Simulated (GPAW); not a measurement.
# Sb: optical spectrum from first principles

Aim: the dielectric function of Sb, and the optical constants that follow from it.

Program: GPAW 26.7.0. Level of theory: DFT, PBE, plane-wave PAW (GPAW data sets), scalar-relativistic, RPA, optical limit. Results are calculated unless marked as measured.

### 1. Starting point

It takes space group R-3m (No. 166, trigonal). The conventional cell has a = 4.308 Å, b = 4.308 Å, c = 11.274 Å, α = 90.00°, β = 90.00°, γ = 120.00°. Nearest to Sb lie 3 Sb at 2.91 Å.

### 2. Ground state

First the ground state: is it a metal or has it a gap?

This step: DFT, PBE, plane-wave PAW (GPAW data sets), scalar-relativistic, ground state (GPAW 26.7.0).

gs.py

```python
from ase import Atoms
from ase.dft.bandgap import bandgap
from gpaw import GPAW, PW, FermiDirac

atoms = Atoms(['Sb', 'Sb'],
              cell=[[2.154200000010, 1.243727949894, 3.758000000000],
                    [-2.154200000010, 1.243727949894, 3.758000000000],
                    [0.000000000000, -2.487455899788, 3.758000000000]],
              scaled_positions=[[0.766510000000, 0.766510000000, 0.766510000000],
                                [0.233490000000, 0.233490000000, 0.233490000000]],
              pbc=[True, True, True])
atoms.calc = GPAW(mode=PW(400), xc='PBE', kpts={'size': (6, 6, 6), 'gamma': True},
                  occupations=FermiDirac(0.05), maxiter=150, txt='gs.txt')
print('energy (eV)', atoms.get_potential_energy())
print('Fermi level (eV)', atoms.calc.get_fermi_level())
print('valence electrons', atoms.calc.get_number_of_electrons())
print('gap (eV)', bandgap(atoms.calc, output=None)[0])
print('direct gap (eV)', bandgap(atoms.calc, direct=True, output=None)[0])
atoms.calc.write('gs.gpw')
```

Command:

```
OMP_NUM_THREADS=1 python gs.py
```

Numbers of over 12 decimals in the logs are rounded to 6 here.

What it wrote:

```text
__  _  _
 | _ |_)|_||  |
 |__||  | ||/\| - 26.7.0

Versions:
  Python: 3.12.14
  ASE:    3.29.0
  Numpy:  2.5.5
  Scipy:  1.18.1
  Libxc:  7.0.0

Input parameters:
  mode=PW(ecut=400.0),
  kpts=MonkhorstPack(size=(6, 6, 6), gamma=True),
  maxiter=150,
  occupations=Occupations(name='fermi-dirac', width=0.05, fixmagmom=False),
  xc=XC(name='PBE')

Diagonalizing LCAO Hamiltonian
Converting LCAO to pw mode

       Sb

       Sb

Atoms  # Å, Bohr magnetons
|   | symbol |         x |        y |        z |    initial magnetic moments |
| 0 |     Sb | -0.000000 | 0.000000 | 8.641634 | ( 0.0000,  0.0000,  0.0000) |
| 1 |     Sb | -0.000000 | 0.000000 | 2.632366 | ( 0.0000,  0.0000,  0.0000) |

Unit cell  # Å
| periodic |         x |         y |        z |  lengths |    angles |
|      yes |  2.154200 |  1.243728 | 3.758000 | 4.506662 | 57.110173 |
|      yes | -2.154200 |  1.243728 | 3.758000 | 4.506662 | 57.110173 |
|      yes |  0.000000 | -2.487456 | 3.758000 | 4.506662 | 57.110173 |

Number of symmetries: 12
Symmetry operations  # r_c * U_cc + t_c -> r_c
|    | kind |            matrix            |
|  0 |  E   |  1, 0, 0,  0, 1, 0,  0, 0, 1 |
|  1 |  σ   |  1, 0, 0,  0, 0, 1,  0, 1, 0 |
|  2 |  σ   |  0, 1, 0,  1, 0, 0,  0, 0, 1 |
|  3 |  C3  |  0, 1, 0,  0, 0, 1,  1, 0, 0 |
|  4 |  C3  |  0, 0, 1,  1, 0, 0,  0, 1, 0 |
|  5 |  σ   |  0, 0, 1,  0, 1, 0,  1, 0, 0 |
|  6 |  C2  |  0, 0,-1,  0,-1, 0, -1, 0, 0 |
|  7 |  S6  |  0, 0,-1, -1, 0, 0,  0,-1, 0 |
|  8 |  S6  |  0,-1, 0,  0, 0,-1, -1, 0, 0 |
|  9 |  C2  |  0,-1, 0, -1, 0, 0,  0, 0,-1 |
| 10 |  C2  | -1, 0, 0,  0, 0,-1,  0,-1, 0 |
| 11 |  i   | -1, 0, 0,  0,-1, 0,  0, 0,-1 |

BZ-sampling:
  Number of BZ points: 216
  Number of IBZ points: 32

  Monkhorst-Pack size: [6, 6, 6]
  Monkhorst-Pack shift: [0.083333, 0.083333, 0.083333]

K-points  # in reciprocal-cell coordinates
|     |                                coordinates |     weight |
|   0 | (  0.00000000,   0.00000000,   0.00000000) | 0.00462963 |
|   1 | (  0.16666667,   0.00000000,  -0.16666667) | 0.02777778 |
|   2 | (  0.16666667,   0.00000000,   0.00000000) | 0.02777778 |
|   3 | (  0.16666667,   0.16666667,  -0.16666667) | 0.02777778 |
|   4 | (  0.16666667,   0.16666667,   0.00000000) | 0.02777778 |
|   5 | (  0.16666667,   0.16666667,   0.16666667) | 0.00925926 |
|   6 | (  0.33333333,  -0.16666667,  -0.16666667) | 0.02777778 |
|   7 | (  0.33333333,   0.00000000,  -0.33333333) | 0.02777778 |
|   8 | (  0.33333333,   0.00000000,  -0.16666667) | 0.05555556 |
|   9 | (  0.33333333,   0.00000000,   0.00000000) | 0.02777778 |
| ... |                                            |            |
|  31 | (  0.50000000,   0.50000000,   0.50000000) | 0.00462963 |

Plane wave coefficients: 1108
Cutoff: 400.0 eV

Spin-components: 1 (collinear spins)
Bands:           18
Projectors:      12
Spin-degeneracy: 2
Datatype:        complex128

Parallelization:
  kpt:    1
  domain: 1
  band:   1

Density:
  Valence electrons: 30.0
  Components: 1
  Grid points: [21 21 21]
  Charge: 0.0  # |e|

Potential:
  Grid points: [21 21 21]

species:
  Sb:
    name:    Antimony
    id:
    Z:       51.0
    valence: 15
    core:    36
    charge:  0.0  # [|e|]
    compensation charges:
      type: gauss
      rc: 0.36  # [Å]
      lmax: 2
    cutoffs:
      filter: 2.23  # [Å]
      core: 2.23  # [Å]
    projectors
    | kind |    occ | energy [eV] | rcut [Å] |
    |   5s |  2.000 |     -12.815 |    1.154 |
    |   5p |  3.000 |      -4.830 |    1.233 |
    |   4d | 10.000 |     -33.514 |    1.196 |
    |    s |        |      14.396 |    1.154 |
    |    p |        |      22.381 |    1.233 |
    |    d |        |      -6.303 |    1.196 |

    Using partial waves for Sb as LCAO basis

Reference energy: -352563.116496  # eV

eigensolver:
  PPCG
  Converge bands: occupied
  niter=2

density mixing:
  MSR1-Mixer
  Pratt-step length: 0.05
  Maximum mixing coefficient: 0.75
  Old densities: 10
  SVD Regularization: 0.005
  Good broyden scale: 1.0
  Trust region scale: 1.0
  Backstep threshold: 4.0
  History deletion threshold: 6.0
  Fourier metric: weight=20.0, sigma=0.015

occupation numbers:
  Fermi-Dirac:
    width: 0.0500  # eV

poisson solver:
  ecut: 3200.0  # eV

xc functional:
  name: PBE with 2 nearest neighbor stencil

convergence criteria:
- Maximum [total energy] change in last 3 cyles: 0.0005 eV / valence electron
- Maximum integral of absolute [dens]ity change: 0.0001 electrons / valence electron
- Maximum integral of absolute [eigenst]ate change: 4e-08 eV^2 / valence electron
maximum number of iterations: 150

SCF iterations
|iter     |      energy | eigst |  dens |
|iter:   1||   -8.554958 | +0.37 |       |
|iter:   2||   -8.565461 | -1.92 | -1.68 |
|iter:   3||   -8.563557c| -2.74 | -1.71 |
|iter:   4||   -8.565033c| -3.12 | -2.22 |
|iter:   5||   -8.565418c| -4.23 | -2.80 |
|iter:   6||   -8.565503c| -5.03 | -3.20 |
|iter:   7||   -8.565505c| -6.25 | -4.21c|
|iter:   8||   -8.565505c| -7.22 | -4.69c|
|iter:   9||   -8.565505c| -7.75c| -5.44c|

Converged in 9 steps
SCF loop duration: 9.800 s (1.089 s/step)
Energy contributions relative to reference atoms: (reference = -352563.116496)

Energy contributions:
  Kinetic:           7.301665
  Coulomb:          -8.034860
  Zero:              0.451404
  External:          0.000000
  Xc:               -8.282370
  Entropy:          -0.002688
  Spinorbit:         0.000000
  ----------------------------
  Free energy:      -8.566849
  Extrapolated:     -8.565505

dipole moment: (-0.000000, -0.000000, -0.000002)  # |e|*Ang

Fermi level: 6.987
Eigenvalues  # (at kpt = [0.000, 0.000, 0.000])
| band index |      eig [eV] | occ [0-2] |
|          0 |       -22.505 |     2.000 |
|        ... |               |           |
|          7 |       -22.300 |     2.000 |
|          8 |       -22.223 |     2.000 |
|          9 |       -22.223 |     2.000 |
|         10 |        -5.765 |     2.000 |
|         11 |         2.140 |     2.000 |
|         12 |         4.869 |     2.000 |
|         13 |         5.139 |     2.000 |
|         14 |         5.139 |     2.000 |
|         15 |         9.020 |     0.000 |
|         16 |         9.638 |     0.000 |
|         17 |         9.638 |     0.000 |

No gap
No difference between direct/indirect transitions

--- standard output ---
energy (eV) -8.565505
Fermi level (eV) 6.987137
valence electrons 30.0
gap (eV) 0.0
direct gap (eV) 0.0
```

Wall time 11 s (1 thread of Arm Neoverse V2, shared host); peak memory 0.14 GiB.

Read-outs, printed or worked out from the files:

| Item | Value |
| --- | --- |
| energy | -8.566 eV |
| Fermi energy | 6.987 eV |
| electrons | 30 |

There are states at the Fermi level within the smearing, so the occupations stay smeared and the carriers get a Drude term.

### 3. Bands for the response

At the fixed density, many empty bands are solved on the mesh of the response, since the spectrum sums over them.

This step: DFT, PBE, plane-wave PAW (GPAW data sets), scalar-relativistic, bands at fixed density (GPAW 26.7.0).

nscf.py

```python
from ase.dft.bandgap import bandgap
from gpaw import GPAW, FermiDirac

calc = GPAW('gs.gpw').fixed_density(kpts={'size': (18, 18, 18), 'gamma': True}, nbands=51, convergence={'bands': 45},
                                    occupations=FermiDirac(0.05), txt='nscf.txt')
print('gap (eV)', bandgap(calc, output=None)[0])
print('direct gap (eV)', bandgap(calc, direct=True, output=None)[0])
print('top band over the Fermi level (eV)', min(calc.get_eigenvalues(kpt=k)[44] for k in range(len(calc.get_ibz_k_points()))) - calc.get_fermi_level())
calc.write('full.gpw', mode='all')
```

Command:

```
OMP_NUM_THREADS=1 python nscf.py
```

What it wrote:

```text
Diagonalizing LCAO Hamiltonian
Converting LCAO to pw mode
convergence criteria:
- Maximum integral of absolute [eigenst]ate change: 4e-08 eV^2 / valence electron
maximum number of iterations: 150

SCF iterations
|iter     |      energy | eigst |  dens |
|iter:   1||             | +3.55 |       |
|iter:   2||             | +2.30 |       |
|iter:   3||             | +1.49 |       |
|iter:   4||             | +0.62 |       |
|iter:   5||             | -0.14 |       |
|iter:   6||             | -0.90 |       |
|iter:   7||             | -1.60 |       |
|iter:   8||             | -2.32 |       |
|iter:   9||             | -3.01 |       |
|iter:  10||             | -3.72 |       |
|iter:  11||             | -4.40 |       |
|iter:  12||             | -5.10 |       |
|iter:  13||             | -5.75 |       |
|iter:  14||             | -6.42 |       |
|iter:  15||             | -6.99 |       |
|iter:  16||             | -7.47c|       |
SCF steps: 16
  __  _  _
 | _ |_)|_||  |
 |__||  | ||/\| - 26.7.0

Versions:
  Python: 3.12.14
  ASE:    3.29.0
  Numpy:  2.5.5
  Scipy:  1.18.1
  Libxc:  7.0.0

Input parameters:
  mode=PW(ecut=400.0),
  convergence={'bands': 45},
  gpts=array([21, 21, 21]),
  kpts=MonkhorstPack(size=(18, 18, 18), gamma=True),
  maxiter=150,
  nbands=51,
  occupations=Occupations(name='fermi-dirac', width=0.05, fixmagmom=False),
  parallel={},
  xc=XC(name='PBE')

--- standard output ---
gap (eV) 0.0
direct gap (eV) 0.0
top band over the Fermi level (eV) 26.894888
```

Elapsed: 15 min, on 1 thread; peak memory 0.78 GiB.

### 4. Dielectric function, RPA

Local fields let the induced charge screen the field inside the cell, which as a rule lowers ε, most along directions where the density is uneven.

This step: DFT, PBE, plane-wave PAW (GPAW data sets), scalar-relativistic, RPA, optical limit (GPAW 26.7.0).

df.py

```python
from gpaw.response.df import DielectricFunction

df = DielectricFunction('full.gpw', frequencies={'type': 'nonlinear', 'domega0': 0.03, 'omega2': 8},
                        ecut=50,
                        eta=0.1,
                        nbands=45,
                        rate=0.05,
                        txt='df.txt')
for direction in ['x', 'z']:
    df.get_dielectric_function(xc='RPA', direction=direction, filename=f'df_{direction}.csv')
```

Command:

```
OMP_NUM_THREADS=1 python df.py
```

What it wrote:

```text
Using integrator: PointIntegrator
NonLinearFrequencyDescriptor(from 0.000 to 61.014 eV, 490 points)
Nonperiodic BCs:  [False False False]
Using integrator: PointIntegrator
NonLinearFrequencyDescriptor(from 0.000 to 61.014 eV, 490 points)
Nonperiodic BCs:  [False False False]
Using integrator: PointIntegrator

Calculating chi0 body with:
    Ground state adapter containing:
    Number of spins: 1
    Number of kpoints: 5832
    Number of irreducible kpoints: 580
    Number of completely occupied states: 14
    Number of partially occupied states: 18

    Linear response parametrization:
    q_c: [0.0, 0.0, 0.0]
    Number of frequency points: 490
    Planewave cutoff: 50.0
    Number of bands: 45
    Number of planewaves: 59
    Broadening (eta): 0.1

Integrating chi0 body.

Symmetries of q_c:
    Direct symmetries (Uq -> q): 12
    Indirect symmetries (TUq -> q): 0
In total 12 allowed symmetries.

580 groups of equivalent kpoints. 90.054870% reduction.

Integral kind: spectral function

Calculating chi0 optical extensions with:
    Ground state adapter containing:
    Number of spins: 1
    Number of kpoints: 5832
    Number of irreducible kpoints: 580
    Number of completely occupied states: 14
    Number of partially occupied states: 18

    Linear response parametrization:
    Number of frequency points: 490
    Planewave cutoff: 50.0
    Number of bands: 45
    Number of planewaves: 59
    Broadening (eta): 0.1
Integrating chi0 head and wings.

Symmetries of q_c:
    Direct symmetries (Uq -> q): 12
    Indirect symmetries (TUq -> q): 0
In total 12 allowed symmetries.

580 groups of equivalent kpoints. 90.054870% reduction.

Integral kind: spectral function wings

Calculating drude chi0 with:
    Number of frequency points:490
    Plasma frequency decay rate: 0.05 eV

    Ground state adapter containing:
    Number of spins: 1
    Number of kpoints: 5832
    Number of irreducible kpoints: 580
    Number of completely occupied states: 14
    Number of partially occupied states: 18

Symmetries of q_c:
    Direct symmetries (Uq -> q): 12
    Indirect symmetries (TUq -> q): 0
In total 12 allowed symmetries.

580 groups of equivalent kpoints. 90.054870% reduction.

Integral kind: intraband
Plasma frequency:
[[2.39-0.j 0.  +0.j 0.  -0.j]
 [0.  -0.j 2.39-0.j 0.  -0.j]
 [0.  -0.j 0.  -0.j 2.53-0.j]]
```

Elapsed: 2.3 min, on 1 thread; peak memory 0.33 GiB.

Numbers from this step:

```
main peak of the optical conductivity above 1 eV, first axis : 1.238 eV
```

Some rows of df_x.csv (energy; Re and Im without local fields; Re and Im with them):

```text
0.000000, 2446.250652, -0.000000, 2439.376443, -0.000000
0.460735, 85.231911, 118.154983, 78.314742, 113.500072
0.943989, -5.869847, 93.528243, -6.852727, 88.388964
1.451455, -13.546039, 58.457279, -12.278128, 53.648097
1.984998, -26.189946, 37.599080, -22.843335, 37.058288
2.546682, -21.544946, 14.754401, -20.888342, 15.255188
3.138794, -11.301548, 7.355319, -11.282666, 7.328293
3.763875, -7.439763, 5.404846, -7.642057, 5.413440
4.424758, -2.576358, 4.698264, -3.141143, 4.077899
5.124608, -3.405345, 8.426742, -2.654236, 7.086440
5.866977, -4.317024, 3.754921, -4.183842, 3.532823
6.655862, -2.768771, 4.042378, -2.442547, 3.239859
7.495775, -3.157176, 2.729469, -2.641534, 2.490875
8.391833, -2.616184, 1.603124, -2.312047, 1.586161
9.349861, -1.876591, 1.129940, -1.646398, 1.084603
10.376517, -1.307596, 0.761999, -1.162615, 0.721200
11.479449, -0.861924, 0.631671, -0.684627, 0.541070
12.667487, -0.599534, 0.448553, -0.430696, 0.437912
13.950874, -0.335134, 0.329882, -0.172949, 0.347454
```

The Im ε has structure finer than the step of the table below, so its rows give means over 0.5 eV, whole bins alone (the curve runs from 0.305 to 15.0 eV). Peaks (eV: height): E ∥ x 0.49: 115; E ∥ z 0.88: 50.6, 1.88: 59.5.

Table of Im ε by photon energy; means over each step:

| photon energy (eV) | E ∥ x | E ∥ z |
| --- | --- | --- |
| 1.0 | 85.8 | 42.3 |
| 1.5 | 53.4 | 45.6 |
| 2.0 | 36.1 | 52.6 |
| 2.5 | 17.7 | 26.1 |
| 3.0 | 8.41 | 13.3 |
| 3.5 | 6.28 | 7.79 |
| 4.0 | 4.34 | 4.99 |
| 4.5 | 4.42 | 4.11 |
| 5.0 | 6.35 | 5.55 |
| 5.5 | 5.27 | 4.71 |
| 6.0 | 3.16 | 3.47 |
| 6.5 | 3.01 | 3.51 |
| 7.0 | 3.06 | 3.26 |
| 7.5 | 2.48 | 2.80 |
| 8.0 | 1.89 | 2.06 |
| 8.5 | 1.51 | 1.67 |
| 9.0 | 1.21 | 1.37 |
| 9.5 | 1.02 | 1.15 |
| 10.0 | 0.853 | 0.966 |
| 10.5 | 0.699 | 0.858 |
| 11.0 | 0.624 | 0.802 |
| 11.5 | 0.553 | 0.702 |
| 12.0 | 0.501 | 0.633 |
| 12.5 | 0.469 | 0.598 |
| 13.0 | 0.413 | 0.540 |
| 13.5 | 0.361 | 0.456 |
| 14.0 | 0.332 | 0.405 |
| 14.5 | 0.309 | 0.377 |

Table of Re ε by photon energy:

| photon energy (eV) | E ∥ x | E ∥ z |
| --- | --- | --- |
| 0.5 | 67.3 | 32.8 |
| 1.0 | -6.60 | 23.5 |
| 1.5 | -13.2 | 23.4 |
| 2.0 | -23.0 | -7.03 |
| 2.5 | -21.9 | -19.6 |
| 3.0 | -13.3 | -15.1 |
| 3.5 | -8.35 | -9.92 |
| 4.0 | -5.99 | -6.77 |
| 4.5 | -2.76 | -3.71 |
| 5.0 | -2.21 | -2.64 |
| 5.5 | -4.84 | -3.69 |
| 6.0 | -4.01 | -2.96 |
| 6.5 | -2.47 | -2.63 |
| 7.0 | -2.78 | -2.40 |
| 7.5 | -2.64 | -2.59 |
| 8.0 | -2.40 | -2.35 |
| 8.5 | -2.19 | -2.12 |
| 9.0 | -1.83 | -1.70 |
| 9.5 | -1.55 | -1.48 |
| 10.0 | -1.32 | -1.24 |
| 10.5 | -1.09 | -1.07 |
| 11.0 | -0.898 | -0.859 |
| 11.5 | -0.678 | -0.689 |
| 12.0 | -0.583 | -0.606 |
| 12.5 | -0.469 | -0.487 |
| 13.0 | -0.346 | -0.392 |
| 13.5 | -0.255 | -0.321 |
| 14.0 | -0.166 | -0.239 |
| 14.5 | -0.0607 | -0.136 |

Loss function −Im 1/ε at q → 0 against energy loss; read off at these points:

| energy loss (eV) | E ∥ x | E ∥ z |
| --- | --- | --- |
| 0.50 | 0.00650 | 0.0150 |
| 1.00 | 0.0129 | 0.0188 |
| 1.50 | 0.0178 | 0.0172 |
| 2.00 | 0.0196 | 0.0173 |
| 2.50 | 0.0221 | 0.0248 |
| 3.00 | 0.0332 | 0.0328 |
| 3.50 | 0.0567 | 0.0486 |
| 4.00 | 0.0779 | 0.0708 |
| 4.50 | 0.164 | 0.135 |
| 5.00 | 0.143 | 0.147 |
| 5.50 | 0.103 | 0.132 |
| 6.00 | 0.121 | 0.167 |
| 6.50 | 0.199 | 0.181 |
| 7.00 | 0.179 | 0.198 |
| 7.50 | 0.189 | 0.193 |
| 8.00 | 0.202 | 0.210 |
| 8.50 | 0.210 | 0.228 |
| 9.00 | 0.251 | 0.287 |
| 9.50 | 0.293 | 0.327 |
| 10.00 | 0.346 | 0.391 |
| 10.50 | 0.414 | 0.459 |
| 11.00 | 0.528 | 0.582 |
| 11.50 | 0.721 | 0.725 |
| 12.00 | 0.846 | 0.824 |
| 12.50 | 1.07 | 0.997 |
| 13.00 | 1.42 | 1.20 |
| 13.50 | 1.85 | 1.48 |
| 14.00 | 2.40 | 1.85 |
| 14.50 | 3.06 | 2.35 |
| 14.87 | 3.44 | 2.69 |

The reflectivity at normal incidence by photon energy; read off at these points:

| photon energy (eV) | E ∥ x (%) | E ∥ z (%) |
| --- | --- | --- |
| 0.50 | 74.0 | 56.2 |
| 0.88 | 75.7 | 63.5 |
| 1.00 | 73.7 | 59.6 |
| 1.50 | 71.8 | 62.3 |
| 2.00 | 74.9 | 70.6 |
| 2.50 | 78.8 | 73.9 |
| 2.78 | 79.0 | 74.6 |
| 2.86 | 78.7 | 75.1 |
| 3.00 | 77.4 | 74.3 |
| 3.50 | 70.3 | 71.2 |
| 4.00 | 67.7 | 67.5 |
| 4.50 | 47.6 | 55.1 |
| 5.00 | 43.9 | 45.9 |
| 5.50 | 58.5 | 53.0 |
| 5.71 | 61.4 | 57.2 |
| 6.00 | 61.4 | 51.3 |
| 6.50 | 48.9 | 48.2 |
| 7.00 | 51.2 | 46.9 |
| 7.50 | 53.4 | 50.9 |
| 8.00 | 56.2 | 54.3 |
| 8.50 | 59.0 | 55.5 |
| 9.00 | 58.0 | 52.9 |
| 9.50 | 57.7 | 53.1 |
| 10.00 | 56.9 | 52.3 |
| 10.50 | 56.6 | 50.2 |
| 11.00 | 53.1 | 45.1 |
| 11.50 | 50.1 | 44.5 |
| 12.00 | 49.0 | 43.4 |
| 12.50 | 44.9 | 39.5 |
| 13.00 | 42.1 | 37.9 |
| 13.50 | 40.6 | 39.2 |
| 14.00 | 36.2 | 37.1 |
| 14.50 | 29.4 | 31.7 |

Values under 1 per cm are given as 1. The absorption coefficient by photon energy:

| photon energy (eV) | E ∥ x (1/cm) | E ∥ z (1/cm) |
| --- | --- | --- |
| 0.492 | 2.8e5 | 1.1e5 |
| 1.010 | 6.6e5 | 3.3e5 |
| 1.486 | 8.7e5 | 5.6e5 |
| 1.985 | 1.2e6 | 1.1e6 |
| 2.508 | 1.3e6 | 1.3e6 |
| 3.018 | 1.2e6 | 1.3e6 |
| 3.510 | 1.1e6 | 1.2e6 |
| 3.980 | 1.1e6 | 1.1e6 |
| 4.516 | 9.1e5 | 9.7e5 |
| 4.981 | 1.1e6 | 1.1e6 |
| 5.515 | 1.4e6 | 1.2e6 |
| 6.021 | 1.3e6 | 1.2e6 |
| 6.494 | 1.2e6 | 1.2e6 |
| 6.985 | 1.3e6 | 1.3e6 |
| 7.496 | 1.3e6 | 1.4e6 |
| 8.026 | 1.3e6 | 1.3e6 |
| 8.516 | 1.3e6 | 1.3e6 |
| 9.023 | 1.3e6 | 1.3e6 |
| 9.483 | 1.3e6 | 1.2e6 |
| 10.026 | 1.2e6 | 1.2e6 |
| 10.519 | 1.2e6 | 1.2e6 |
| 11.029 | 1.1e6 | 1.1e6 |
| 11.479 | 1.0e6 | 1.1e6 |
| 12.023 | 1.0e6 | 1.0e6 |
| 12.504 | 9.6e5 | 1.0e6 |
| 13.000 | 8.8e5 | 9.6e5 |
| 13.512 | 8.0e5 | 9.0e5 |
| 14.040 | 7.3e5 | 8.3e5 |
| 14.493 | 6.4e5 | 7.6e5 |

From ε follow the optical constants at some laser and lamp lines:

| wavelength (nm) | n x | k x | R (%) x | 1/α x | n z | k z | R (%) z | 1/α z |
| --- | --- | --- | --- | --- | --- | --- | --- | --- |
| 633 | 3.33 | 5.783 | 74.5 | 8.7 nm | 5.22 | 5.512 | 69.8 | 9.1 nm |
| 532 | 2.20 | 5.230 | 76.6 | 8.1 nm | 2.98 | 5.460 | 73.9 | 7.8 nm |
| 450 | 1.29 | 4.375 | 78.9 | 8.2 nm | 2.01 | 4.692 | 74.2 | 7.6 nm |
| 365 | 1.00 | 3.221 | 72.2 | 9.0 nm | 1.14 | 3.563 | 73.7 | 8.2 nm |
| 308 | 0.80 | 2.535 | 66.9 | 9.7 nm | 0.93 | 2.741 | 67.0 | 8.9 nm |
| 248 | 1.48 | 2.100 | 43.9 | 9.4 nm | 1.32 | 2.093 | 45.9 | 9.4 nm |
| 193 | 0.80 | 1.804 | 50.9 | 8.5 nm | 0.98 | 1.873 | 47.2 | 8.2 nm |

A polished face would reflect 75 % of daylight and look light grey (CIE x = 0.309, y = 0.327 under D65).

### 5. Summary of results

```
main peak of the optical conductivity above 1 eV, first axis : 1.24 eV
```

**Reading.** At this level (PBE, RPA) Sb is a metal; it reflects 76 % at 550 nm for E ∥ x. A polished face would reflect 75 % of daylight and look light grey (CIE x = 0.309, y = 0.327 under D65). The carriers' damping of 0.05 eV is typed, not computed; it shapes the response at the lowest energies. Spin-orbit coupling is left out although heavy atoms are present. The sum runs over mesh points, so small or evenly spaced maxima can still be ripples of the mesh. GPAW's carrier term has the form −ωp²/(ω + i·rate)², which damps like twice the rate and fails at low energy, so the curves leave the lowest energies out. Besides steps told in other documents, this task had 1 step that the program refused or didn't finish; those not told in a step above aren't shown.

[Machine, clock and banner lines and Python warnings are left out of the logs.]

[Logs are printed without paths, hosts, clocks, repeated set-up lines and the standing remarks that a program may print on its own settings, such as how far it seeks lower states.]

[Hosts, paths, dates, database ids (printed as entryN), source tags and the programs' standing remarks are cut or masked in the printed files.]
